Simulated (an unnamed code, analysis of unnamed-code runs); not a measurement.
# hole on Br: energy with the carrier kept on the first site against fraction of the hop, fitted and tested on a withheld row

System: hole on Br, 18 La and 54 Br in the cell. Cell as run: a = 13.725, b = 13.725, c = 13.354 Å, angles 90.0, 90.0, 120.0°, 72 atoms. From the study “Can an added hole hop between Br atoms in LaBr3 (P6_3/m)?”.

Method: energies of the points on the straight line between the two relaxed structures, PBEsol+U (Br p 6.0 eV); PAW set soft_1 (analysis of the unnamed code runs 0.2.0). Settings shared by all rows: cutoff 420 eV, 1×1×1 k-mesh, smearing width 0.01 eV. The cell carries charge +1 in a uniform background. A straight line need not be the lowest path, so the true barrier at this U can be lower, or higher if the ends can still break their symmetry. Limits: sampling at the zone centre alone can move energies of charged and open-shell states by tenths of an eV or more in cells of this size; gap and trapping depend on the U chosen (Br p 6.0 eV); spin–orbit coupling, which can matter with heavy atoms, is left out.

Atoms on the straight line between the two relaxed structures; the second site's minimum lies at 0.000 eV.

Computed values, one withheld:

```
fraction of the hop  energy with the carrier kept on the first site (eV)
                  0                                               0.0000
              0.125                                               0.0333
               0.25                                                    ?
              0.375                                               0.2799
                0.5                                               0.4819
              0.625                                               0.7307
```

**Question.** Choose a law, fit it, and give the withheld energy with the carrier kept on the first site (fraction of the hop = 0.25).

**Law.** A carrier kept on its first site sees a nearly harmonic surface as the atoms move towards the structure of the second site, so its energy rises as λ x² from the minimum, with a cubic term for anharmonicity. In symbols, E = c2 x² + c3 x³, with energy with the carrier kept on the first site in eV.

**Fit.** Least squares on 4 rows gives c2 = 2.16557 and c3 = -0.472582.

```
fraction of the hop  computed      fit  computed − fit
              0.125    0.0333  0.03291         0.00039
              0.375    0.2799  0.27961         0.00029
                0.5    0.4819  0.48232        -0.00042
              0.625    0.7307  0.73055         0.00015
```

Carried on to x = 1 the fit gives c2 + c3 = 1.69 eV, an estimate of the reorganisation energy beyond the rows computed; at x = 1/2 it gives 0.482 eV.

**Prediction.** At fraction of the hop = 0.25 the law predicts 0.12796 eV. The computed value is 0.1286 eV, 0.00064 above the prediction. The row lies between fitted rows, so this is an interpolation. The miss is 1.9 times the rms residual of the fit, 0.00033.

Measured cost of this study's runs, whether or not they are used above (unnamed code, LaBr3, 72 atoms, k-mesh 1×1×1, cutoff 420 eV), all on 4 threads of Arm Neoverse V2, shared host:

| run | level | charge | runs | wall time |
| --- | --- | --- | --- | --- |
| relaxation of atoms | PBEsol+U | 0 | 1 | 1.7 min |
| relaxation of atoms | PBEsol+U, spin-polarised | +1 | 2 | 9.8 to 11 min each |
| SCF, from a saved state | PBEsol+U, spin-polarised | +1 | 10 | 74 s to 2.2 min each |
| SCF | PBEsol+U, spin-polarised | +1 | 1 | 2.1 min |

Each time is that of one step. Some steps read the files of earlier runs, which need not all be listed here.

[Logs are printed without paths, hosts, clocks, repeated set-up lines and the standing remarks that a program may print on its own settings, such as how far it seeks lower states.]

[Hosts, paths, dates, database ids (printed as entryN), source tags and the programs' standing remarks are cut or masked in the printed files.]
